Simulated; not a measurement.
# A breaking trace: 2-atom Au bridge, between Au (111) faces with pyramids, part 3 of 9

Aim: conductance and force as the electrodes are drawn apart.

The experiment to be reproduced. Chains of single gold atoms pulled in an STM with a force sensor at low temperature conduct close to 1 G0 and break at 1.5 ± 0.3 nN (Rubio-Bollinger et al., Phys. Rev. Lett. (2001), arXiv:cond-mat/0105277).

DFT PBE, plane waves, PAW; relaxation of a junction, electrodes held but for their tips (the session's first sound run).

So far, conductance of the junction (G₀): step 3 (the open system, displacement 0 Å) 0.921.

### 4. Relaxing the junction, displacement 0.3 Å

This step: DFT PBE, plane waves, PAW; relaxation of a junction, electrodes held but for their tips.

The electrodes are moved to a displacement of 0.3 Å, starting from the last relaxed geometry, with the added length put in thirds behind each tip atom and into one gap between the tips; the free atoms then relax.

The cell differs from the one that the last finished run ended in (c 29.222 → 29.522 Å).

Contents of input.yaml:

```yaml
crystal:
  lattice:
    - [8.8246926292, 0.0, 0.0]
    - [4.4123463146, 7.6424079975, 0.0]
    - [0.0, 0.0, 29.521968648]
  atoms:
    - { symbol: Au, position: [0.722222222, 0.722222222, 0.0] }
    - { symbol: Au, position: [0.722222222, 0.055555556, 0.0] }
    - { symbol: Au, position: [0.722222222, 0.388888889, 0.0] }
    - { symbol: Au, position: [0.055555556, 0.722222222, 0.0] }
    - { symbol: Au, position: [0.055555556, 0.055555556, 0.0] }
    - { symbol: Au, position: [0.055555556, 0.388888889, 0.0] }
    - { symbol: Au, position: [0.388888889, 0.722222222, 0.0] }
    - { symbol: Au, position: [0.388888889, 0.055555556, 0.0] }
    - { symbol: Au, position: [0.388888889, 0.388888889, 0.0] }
    - { symbol: Au, position: [0.833333333, 0.833333333, 0.081355588] }
    - { symbol: Au, position: [0.833333333, 0.166666667, 0.081355588] }
    - { symbol: Au, position: [0.833333333, 0.5, 0.081355588] }
    - { symbol: Au, position: [0.166666667, 0.833333333, 0.081355588] }
    - { symbol: Au, position: [0.166666667, 0.166666667, 0.081355588] }
    - { symbol: Au, position: [0.166666667, 0.5, 0.081355588] }
    - { symbol: Au, position: [0.5, 0.833333333, 0.081355588] }
    - { symbol: Au, position: [0.5, 0.166666667, 0.081355588] }
    - { symbol: Au, position: [0.5, 0.5, 0.081355588] }
    - { symbol: Au, position: [0.944444444, 0.944444444, 0.162711176] }
    - { symbol: Au, position: [0.944444444, 0.277777778, 0.162711176] }
    - { symbol: Au, position: [0.944444444, 0.611111111, 0.162711176] }
    - { symbol: Au, position: [0.277777778, 0.944444444, 0.162711176] }
    - { symbol: Au, position: [0.277777778, 0.277777778, 0.162711176] }
    - { symbol: Au, position: [0.277777778, 0.611111111, 0.162711176] }
    - { symbol: Au, position: [0.611111111, 0.944444444, 0.162711176] }
    - { symbol: Au, position: [0.611111111, 0.277777778, 0.162711176] }
    - { symbol: Au, position: [0.611111111, 0.611111111, 0.162711176] }
    - { symbol: Au, position: [0.390631033, 0.390594368, 0.239384833] }
    - { symbol: Au, position: [0.718611465, 0.390685019, 0.239432975] }
    - { symbol: Au, position: [0.390640057, 0.718732513, 0.239405525] }
    - { symbol: Au, position: [0.500305865, 0.500091549, 0.319124534] }
    - { symbol: Au, position: [0.510775656, 0.49926908, 0.41096416] }
    - { symbol: Au, position: [0.489224344, 0.50073092, 0.507680252] }
    - { symbol: Au, position: [0.499694135, 0.499908451, 0.599519878] }
    - { symbol: Au, position: [0.609368967, 0.609405632, 0.679259579] }
    - { symbol: Au, position: [0.281388535, 0.609314981, 0.679211437] }
    - { symbol: Au, position: [0.609359943, 0.281267487, 0.679238887] }
    - { symbol: Au, position: [0.388888889, 0.388888889, 0.755933236] }
    - { symbol: Au, position: [0.388888889, 0.722222222, 0.755933236] }
    - { symbol: Au, position: [0.388888889, 0.055555556, 0.755933236] }
    - { symbol: Au, position: [0.722222222, 0.388888889, 0.755933236] }
    - { symbol: Au, position: [0.722222222, 0.722222222, 0.755933236] }
    - { symbol: Au, position: [0.722222222, 0.055555556, 0.755933236] }
    - { symbol: Au, position: [0.055555556, 0.388888889, 0.755933236] }
    - { symbol: Au, position: [0.055555556, 0.722222222, 0.755933236] }
    - { symbol: Au, position: [0.055555556, 0.055555556, 0.755933236] }
    - { symbol: Au, position: [0.5, 0.5, 0.837288824] }
    - { symbol: Au, position: [0.5, 0.833333333, 0.837288824] }
    - { symbol: Au, position: [0.5, 0.166666667, 0.837288824] }
    - { symbol: Au, position: [0.833333333, 0.5, 0.837288824] }
    - { symbol: Au, position: [0.833333333, 0.833333333, 0.837288824] }
    - { symbol: Au, position: [0.833333333, 0.166666667, 0.837288824] }
    - { symbol: Au, position: [0.166666667, 0.5, 0.837288824] }
    - { symbol: Au, position: [0.166666667, 0.833333333, 0.837288824] }
    - { symbol: Au, position: [0.166666667, 0.166666667, 0.837288824] }
    - { symbol: Au, position: [0.611111111, 0.611111111, 0.918644412] }
    - { symbol: Au, position: [0.611111111, 0.944444444, 0.918644412] }
    - { symbol: Au, position: [0.611111111, 0.277777778, 0.918644412] }
    - { symbol: Au, position: [0.944444444, 0.611111111, 0.918644412] }
    - { symbol: Au, position: [0.944444444, 0.944444444, 0.918644412] }
    - { symbol: Au, position: [0.944444444, 0.277777778, 0.918644412] }
    - { symbol: Au, position: [0.277777778, 0.611111111, 0.918644412] }
    - { symbol: Au, position: [0.277777778, 0.944444444, 0.918644412] }
    - { symbol: Au, position: [0.277777778, 0.277777778, 0.918644412] }
kpoints:
  mp_grid: { grid: [2, 2, 1] }
scf:
  occupations: { method: fermi_dirac, width: 0.1 }
hamiltonian:
  xc: pbe
relax:
  constraints:
    - { sites: [0, 1, 2, 3, 4, 5, 6, 7, 8, 9, 10, 11, 12, 13, 14, 15, 16, 17, 18, 19, 20, 21, 22, 23, 24, 25, 26, 37, 38, 39, 40, 41, 42, 43, 44, 45, 46, 47, 48, 49, 50, 51, 52, 53, 54, 55, 56, 57, 58, 59, 60, 61, 62, 63] }
  f_tol: 0.05
  max_steps: 45
```

On the command line:

```bash
dft run input.yaml --threads 16 --pin off --max-ram 61440MiB --backend cuda --events-out ev --progress --plain --runs-dir out --max-vram 78GiB
```

Numbers of over 12 decimals in the logs are rounded to 6 here.

What it wrote:

```text
[...]
Crystal: 64 atoms, lattice volume = 1991.018 Å³
Basis set: ecut = 420 eV, 38973 PW (Γ), exchange–correlation on 120×120×400 points (8 copies of the dense FFT grid, shifted against one another)
Bands: 730, of which v1, the nominal top of the filled ones, is band 608 counted from 1 (607 counted from 0)
Symmetry: 2 space group operations
[...]
k-points: 4
[...]
- { symbol: Au, position: [0.055556, 0.055555556, 0.0] }
    - { symbol: Au, position: [0.055556, 0.388889, 0.0] }
    - { symbol: Au, position: [0.388889, 0.722222, 0.0] }
    - { symbol: Au, position: [0.388888889, 0.055555556, 0.0] }
    - { symbol: Au, position: [0.388888889, 0.388889, 0.0] }
    - { symbol: Au, position: [0.833333, 0.833333, 0.081356] }
[...]
- { symbol: Au, position: [0.944444, 0.277778, 0.918644] }
    - { symbol: Au, position: [0.277777778, 0.611111, 0.918644] }
    - { symbol: Au, position: [0.277778, 0.944444, 0.918644] }
    - { symbol: Au, position: [0.277777778, 0.277778, 0.918644] }
[key lines of the parts left out:]
SCF converged after 6 iterations
```

Elapsed: 6.7 s, on 1 × NVIDIA GB200 with 16 threads of Arm Neoverse V2, shared host; peak memory 1.7 GiB.

The steps of the relaxation:

```
step  energy less that of the first step (eV)  largest force component (eV/Å)
   1                                   0.0000                          0.4230
   2                                  -0.0272                          0.0843
   3                                  -0.0320                          0.0415
   4                                  -0.0328                          0.0280
```

Forces are held to the 2 operations that the run works with; a distortion that breaks them can't arise in this run.

The atoms that moved most (Å):

```csv
atom,dx,dy,dz,length
Au33,0.072,-0.004,0.003,0.073
Au32,-0.072,0.004,-0.003,0.073
Au31,-0.002,-0.001,-0.051,0.051
Au34,0.002,0.001,0.051,0.051
Au35,-0.007,-0.004,-0.012,0.014
Au28,0.007,0.004,0.012,0.014
Au30,0.000,-0.009,0.011,0.014
Au37,0.000,0.009,-0.011,0.014
```

By hand: the energy changes by +0.2717 eV over 0.30 Å, a mean force of 0.906 eV/Å × 1.602 = 1.45 nN, on the relaxations' thin mesh.

The largest force component on a free atom ends at 0.028 eV/Å, under the limit of 0.05. The apex atoms end 8.38 Å apart, and their nearest bridge atoms lie at 2.76 Å (Au–Au) and 2.76 Å (Au–Au).

### 5. Transmission, displacement 0.3 Å

This step: DFT PBE, plane waves, PAW; transmission of a junction between electrodes.

The transmission is computed for this geometry in the same way.

input.yaml: that of step 4 with these lines changed.

```diff
@@ -33,12 +33,12 @@
     - { symbol: Au, position: [0.611111111, 0.611111111, 0.162711176] }
-    - { symbol: Au, position: [0.390631033, 0.390594368, 0.239384833] }
-    - { symbol: Au, position: [0.718611465, 0.390685019, 0.239432975] }
-    - { symbol: Au, position: [0.390640057, 0.718732513, 0.239405525] }
-    - { symbol: Au, position: [0.500305865, 0.500091549, 0.319124534] }
-    - { symbol: Au, position: [0.510775656, 0.49926908, 0.41096416] }
-    - { symbol: Au, position: [0.489224344, 0.50073092, 0.507680252] }
-    - { symbol: Au, position: [0.499694135, 0.499908451, 0.599519878] }
-    - { symbol: Au, position: [0.609368967, 0.609405632, 0.679259579] }
-    - { symbol: Au, position: [0.281388535, 0.609314981, 0.679211437] }
-    - { symbol: Au, position: [0.609359943, 0.281267487, 0.679238887] }
+    - { symbol: Au, position: [0.3911585666, 0.3911751389, 0.2397785588] }
+    - { symbol: Au, position: [0.7175452224, 0.3912187271, 0.2398039878] }
+    - { symbol: Au, position: [0.3911766958, 0.717612103, 0.2397905865] }
+    - { symbol: Au, position: [0.5001501566, 0.499996523, 0.3174098782] }
+    - { symbol: Au, position: [0.5022888992, 0.4998166978, 0.4108480802] }
+    - { symbol: Au, position: [0.4977111008, 0.5001833022, 0.5077963318] }
+    - { symbol: Au, position: [0.4998498434, 0.500003477, 0.6012345338] }
+    - { symbol: Au, position: [0.6088414334, 0.6088248611, 0.6788658532] }
+    - { symbol: Au, position: [0.2824547776, 0.6087812729, 0.6788404242] }
+    - { symbol: Au, position: [0.6088233042, 0.282387897, 0.6788538255] }
     - { symbol: Au, position: [0.388888889, 0.388888889, 0.755933236] }
@@ -71,3 +71,3 @@
 kpoints:
-  mp_grid: { grid: [2, 2, 1] }
+  mp_grid: { grid: [4, 4, 1] }
 scf:
@@ -76,6 +76,10 @@
   xc: pbe
-relax:
-  constraints:
-    - { sites: [0, 1, 2, 3, 4, 5, 6, 7, 8, 9, 10, 11, 12, 13, 14, 15, 16, 17, 18, 19, 20, 21, 22, 23, 24, 25, 26, 37, 38, 39, 40, 41, 42, 43, 44, 45, 46, 47, 48, 49, 50, 51, 52, 53, 54, 55, 56, 57, 58, 59, 60, 61, 62, 63] }
-  f_tol: 0.05
-  max_steps: 45
+output:
+  transmission:
+    leads: [[55, 0]]
+    e_range: [-0.42, 0.42]
+    de: 0.035
+    kmesh: [4, 4]
+  write_potential: true
+  write_density: true
+  volumetric_format: npy
```

What it wrote:

```text
[...]
Crystal: 64 atoms, lattice volume = 1991.018 Å³
Basis set: ecut = 420 eV, 38973 PW (Γ)
Bands: 730, of which v1, the nominal top of the filled ones, is band 608 counted from 1 (607 counted from 0)
Symmetry: 2 space group operations
[...]
k-points: 10 of 16
[...]
SCF iter   1: F=—  HF=-841545.369412 eV  |F-HF|=—  |Δ(HF+E_count)|=         —  Δρ=4.61e-3  dr2=1.85e1  ethr=1.77e-3  ⟨swp⟩=6.0  Hψ=27660  notcnv=0  defer=537
[...]
SCF iter   9: F=-841544.746115 eV  HF=-841544.746115 eV  |F-HF|=1.46e-8  |Δ(HF+E_count)|=   4.77e-9  Δρ=1.13e-6  dr2=3.82e-8  ethr=8.22e-12  ⟨swp⟩=15.5  Hψ=34725  notcnv=0
SCF 1 converged in 9 iterations: F = -841544.746115 eV  dr2 = 3.82e-8
[...]
transmission: 53 of 440 steps passed
transmission: 106 of 440 steps passed
[...]
transmission: 440 of 440 steps passed
[...]
SCF converged after 9 iterations
[...]
--- Transmission ---
  basis      : 595 plane waves across, 44 finite elements along
  points     : 10, standing for a mesh of 4 x 4
  on the GPU : 10 of these points
[...]
filled         : 7.8 meV over the level at which it is neutral
    channels       : 7.562500e0 a spin
[...]
junction   : crystal 0 to crystal 0, -0.50 to 26.62 Å
    transmission   : 9.197394e-1 a spin
[...]
resistance     : 8.3892e-3 Ω µm² beyond half of each lead's own
```

Elapsed: 2.4 min, on 1 × NVIDIA GB200 with 16 threads; peak memory 9 GiB; 17 min of CPU time.

Numbers from this step:

```
energy at zero smearing                                      : -841544.3554 eV
transmission at the energy nearest the Fermi level, one spin : 0.9197
step of the lead's Hamiltonian                               : 40.1 meV
conductance of the junction                                  : 0.9140 G₀
```

Table of transmission, one spin by energy, zero at the Fermi level:

energy (eV), transmission, one spin and a bar from the least value:
```
   -0.420      0.878 ####################
   -0.385      0.910 #######################
   -0.350      0.950 ###########################
   -0.315      0.980 ##############################
   -0.280      0.977 ##############################
   -0.245      0.966 #############################
   -0.210      0.956 ############################
   -0.175      0.948 ###########################
   -0.140      0.942 ##########################
   -0.105      0.933 #########################
   -0.070      0.924 ########################
   -0.035      0.918 ########################
    0.000      0.920 ########################
    0.035      0.909 #######################
    0.070      0.907 #######################
    0.105      0.906 #######################
    0.140      0.905 #######################
    0.175      0.909 #######################
    0.210      0.833 ###############
    0.245      0.701 ##
    0.280      0.677 
    0.315      0.679 
    0.350      0.693 ##
    0.385      0.714 ####
    0.420      0.740 ######
```

The conductance is 0.914 G₀. The conductance is 0.99 times that of the last run that gave one. The lead's Hamiltonian steps by 40.1 meV, which the program calls too much for a lead. The largest term of the program's error estimate is 28 %, from the k-mesh.

### 6. Relaxing the junction, displacement 0.6 Å

This step: DFT PBE, plane waves, PAW; relaxation of a junction, electrodes held but for their tips.

The electrodes are moved to a displacement of 0.6 Å, starting from the last relaxed geometry, with the added length put in thirds behind each tip atom and into one gap between the tips; the free atoms then relax.

The cell differs from the one that the last finished run ended in (c 29.522 → 29.822 Å).

Contents of input.yaml:

```yaml
crystal:
  lattice:
    - [8.8246926292, 0.0, 0.0]
    - [4.4123463146, 7.6424079975, 0.0]
    - [0.0, 0.0, 29.821968648]
  atoms:
    - { symbol: Au, position: [0.722222222, 0.722222222, 0.0] }
    - { symbol: Au, position: [0.722222222, 0.055555556, 0.0] }
    - { symbol: Au, position: [0.722222222, 0.388888889, 0.0] }
    - { symbol: Au, position: [0.055555556, 0.722222222, 0.0] }
    - { symbol: Au, position: [0.055555556, 0.055555556, 0.0] }
    - { symbol: Au, position: [0.055555556, 0.388888889, 0.0] }
    - { symbol: Au, position: [0.388888889, 0.722222222, 0.0] }
    - { symbol: Au, position: [0.388888889, 0.055555556, 0.0] }
    - { symbol: Au, position: [0.388888889, 0.388888889, 0.0] }
    - { symbol: Au, position: [0.833333333, 0.833333333, 0.080537175] }
    - { symbol: Au, position: [0.833333333, 0.166666667, 0.080537175] }
    - { symbol: Au, position: [0.833333333, 0.5, 0.080537175] }
    - { symbol: Au, position: [0.166666667, 0.833333333, 0.080537175] }
    - { symbol: Au, position: [0.166666667, 0.166666667, 0.080537175] }
    - { symbol: Au, position: [0.166666667, 0.5, 0.080537175] }
    - { symbol: Au, position: [0.5, 0.833333333, 0.080537175] }
    - { symbol: Au, position: [0.5, 0.166666667, 0.080537175] }
    - { symbol: Au, position: [0.5, 0.5, 0.080537175] }
    - { symbol: Au, position: [0.944444444, 0.944444444, 0.161074351] }
    - { symbol: Au, position: [0.944444444, 0.277777778, 0.161074351] }
    - { symbol: Au, position: [0.944444444, 0.611111111, 0.161074351] }
    - { symbol: Au, position: [0.277777778, 0.944444444, 0.161074351] }
    - { symbol: Au, position: [0.277777778, 0.277777778, 0.161074351] }
    - { symbol: Au, position: [0.277777778, 0.611111111, 0.161074351] }
    - { symbol: Au, position: [0.611111111, 0.944444444, 0.161074351] }
    - { symbol: Au, position: [0.611111111, 0.277777778, 0.161074351] }
    - { symbol: Au, position: [0.611111111, 0.611111111, 0.161074351] }
    - { symbol: Au, position: [0.391158567, 0.391175139, 0.237366459] }
    - { symbol: Au, position: [0.717545222, 0.391218727, 0.237391632] }
    - { symbol: Au, position: [0.391176696, 0.717612103, 0.237378366] }
    - { symbol: Au, position: [0.500150157, 0.499996523, 0.317570063] }
    - { symbol: Au, position: [0.502288899, 0.499816698, 0.410068305] }
    - { symbol: Au, position: [0.497711101, 0.500183302, 0.509394519] }
    - { symbol: Au, position: [0.499849843, 0.500003477, 0.601892761] }
    - { symbol: Au, position: [0.608841433, 0.608824861, 0.682096366] }
    - { symbol: Au, position: [0.282454778, 0.608781273, 0.682071193] }
    - { symbol: Au, position: [0.608823304, 0.282387897, 0.682084459] }
    - { symbol: Au, position: [0.388888889, 0.388888889, 0.758388474] }
    - { symbol: Au, position: [0.388888889, 0.722222222, 0.758388474] }
    - { symbol: Au, position: [0.388888889, 0.055555556, 0.758388474] }
    - { symbol: Au, position: [0.722222222, 0.388888889, 0.758388474] }
    - { symbol: Au, position: [0.722222222, 0.722222222, 0.758388474] }
    - { symbol: Au, position: [0.722222222, 0.055555556, 0.758388474] }
    - { symbol: Au, position: [0.055555556, 0.388888889, 0.758388474] }
    - { symbol: Au, position: [0.055555556, 0.722222222, 0.758388474] }
    - { symbol: Au, position: [0.055555556, 0.055555556, 0.758388474] }
    - { symbol: Au, position: [0.5, 0.5, 0.838925649] }
    - { symbol: Au, position: [0.5, 0.833333333, 0.838925649] }
    - { symbol: Au, position: [0.5, 0.166666667, 0.838925649] }
    - { symbol: Au, position: [0.833333333, 0.5, 0.838925649] }
    - { symbol: Au, position: [0.833333333, 0.833333333, 0.838925649] }
    - { symbol: Au, position: [0.833333333, 0.166666667, 0.838925649] }
    - { symbol: Au, position: [0.166666667, 0.5, 0.838925649] }
    - { symbol: Au, position: [0.166666667, 0.833333333, 0.838925649] }
    - { symbol: Au, position: [0.166666667, 0.166666667, 0.838925649] }
    - { symbol: Au, position: [0.611111111, 0.611111111, 0.919462825] }
    - { symbol: Au, position: [0.611111111, 0.944444444, 0.919462825] }
    - { symbol: Au, position: [0.611111111, 0.277777778, 0.919462825] }
    - { symbol: Au, position: [0.944444444, 0.611111111, 0.919462825] }
    - { symbol: Au, position: [0.944444444, 0.944444444, 0.919462825] }
    - { symbol: Au, position: [0.944444444, 0.277777778, 0.919462825] }
    - { symbol: Au, position: [0.277777778, 0.611111111, 0.919462825] }
    - { symbol: Au, position: [0.277777778, 0.944444444, 0.919462825] }
    - { symbol: Au, position: [0.277777778, 0.277777778, 0.919462825] }
kpoints:
  mp_grid: { grid: [2, 2, 1] }
scf:
  occupations: { method: fermi_dirac, width: 0.1 }
hamiltonian:
  xc: pbe
relax:
  constraints:
    - { sites: [0, 1, 2, 3, 4, 5, 6, 7, 8, 9, 10, 11, 12, 13, 14, 15, 16, 17, 18, 19, 20, 21, 22, 23, 24, 25, 26, 37, 38, 39, 40, 41, 42, 43, 44, 45, 46, 47, 48, 49, 50, 51, 52, 53, 54, 55, 56, 57, 58, 59, 60, 61, 62, 63] }
  f_tol: 0.05
  max_steps: 45
```

What it wrote:

```text
[...]
Crystal: 64 atoms, lattice volume = 2011.250 Å³
Basis set: ecut = 420 eV, 39309 PW (Γ), exchange–correlation on 120×120×400 points (8 copies of the dense FFT grid, shifted against one another)
Bands: 730, of which v1, the nominal top of the filled ones, is band 608 counted from 1 (607 counted from 0)
Symmetry: 2 space group operations
[...]
k-points: 4
[...]
- { symbol: Au, position: [0.388889, 0.055555556, -1.7187499568114412e-10] }
    - { symbol: Au, position: [0.388888889, 0.388889, -1.7187499568114412e-10] }
    - { symbol: Au, position: [0.833333, 0.833333, 0.080537] }
    - { symbol: Au, position: [0.833333333, 0.166667, 0.080537] }
    - { symbol: Au, position: [0.833333, 0.5, 0.080537] }
[...]
- { symbol: Au, position: [0.944444, 0.277778, 0.919463] }
    - { symbol: Au, position: [0.277777778, 0.611111, 0.919463] }
    - { symbol: Au, position: [0.277778, 0.944444, 0.919463] }
    - { symbol: Au, position: [0.277778, 0.277778, 0.919463] }
[key lines of the parts left out:]
SCF converged after 6 iterations
```

Wall time 4.9 s (1 × NVIDIA GB200 with 16 threads); peak memory 1.6 GiB.

The steps of the relaxation:

```csv
step,energy less that of the first step (eV),largest force component (eV/Å)
1,0.0000,0.3641
2,-0.0268,0.0577
3,-0.0295,0.0311
```

Forces are held to the 2 operations that the run works with; a distortion that breaks them can't arise in this run.

The atoms that moved most (Å):

```csv
atom,dx,dy,dz,length
Au34,0.001,0.000,0.057,0.057
Au31,-0.001,0.000,-0.057,0.057
Au33,0.015,-0.001,0.023,0.027
Au32,-0.015,0.001,-0.023,0.027
Au35,-0.007,-0.004,-0.012,0.015
Au28,0.007,0.004,0.012,0.015
Au37,0.000,0.008,-0.012,0.014
Au30,0.000,-0.008,0.012,0.014
```

The largest force component on a free atom ends at 0.031 eV/Å, under the limit of 0.05. The apex atoms end 8.59 Å apart, and their nearest bridge atoms lie at 2.79 Å (Au–Au) and 2.79 Å (Au–Au).

[end of part 3 of 9]

[Logs are printed without paths, hosts, clocks, repeated set-up lines and the standing remarks that a program may print on its own settings, such as how far it seeks lower states.]

[Hosts, paths, dates, database ids (printed as entryN), source tags and the programs' standing remarks are cut or masked in the printed files.]
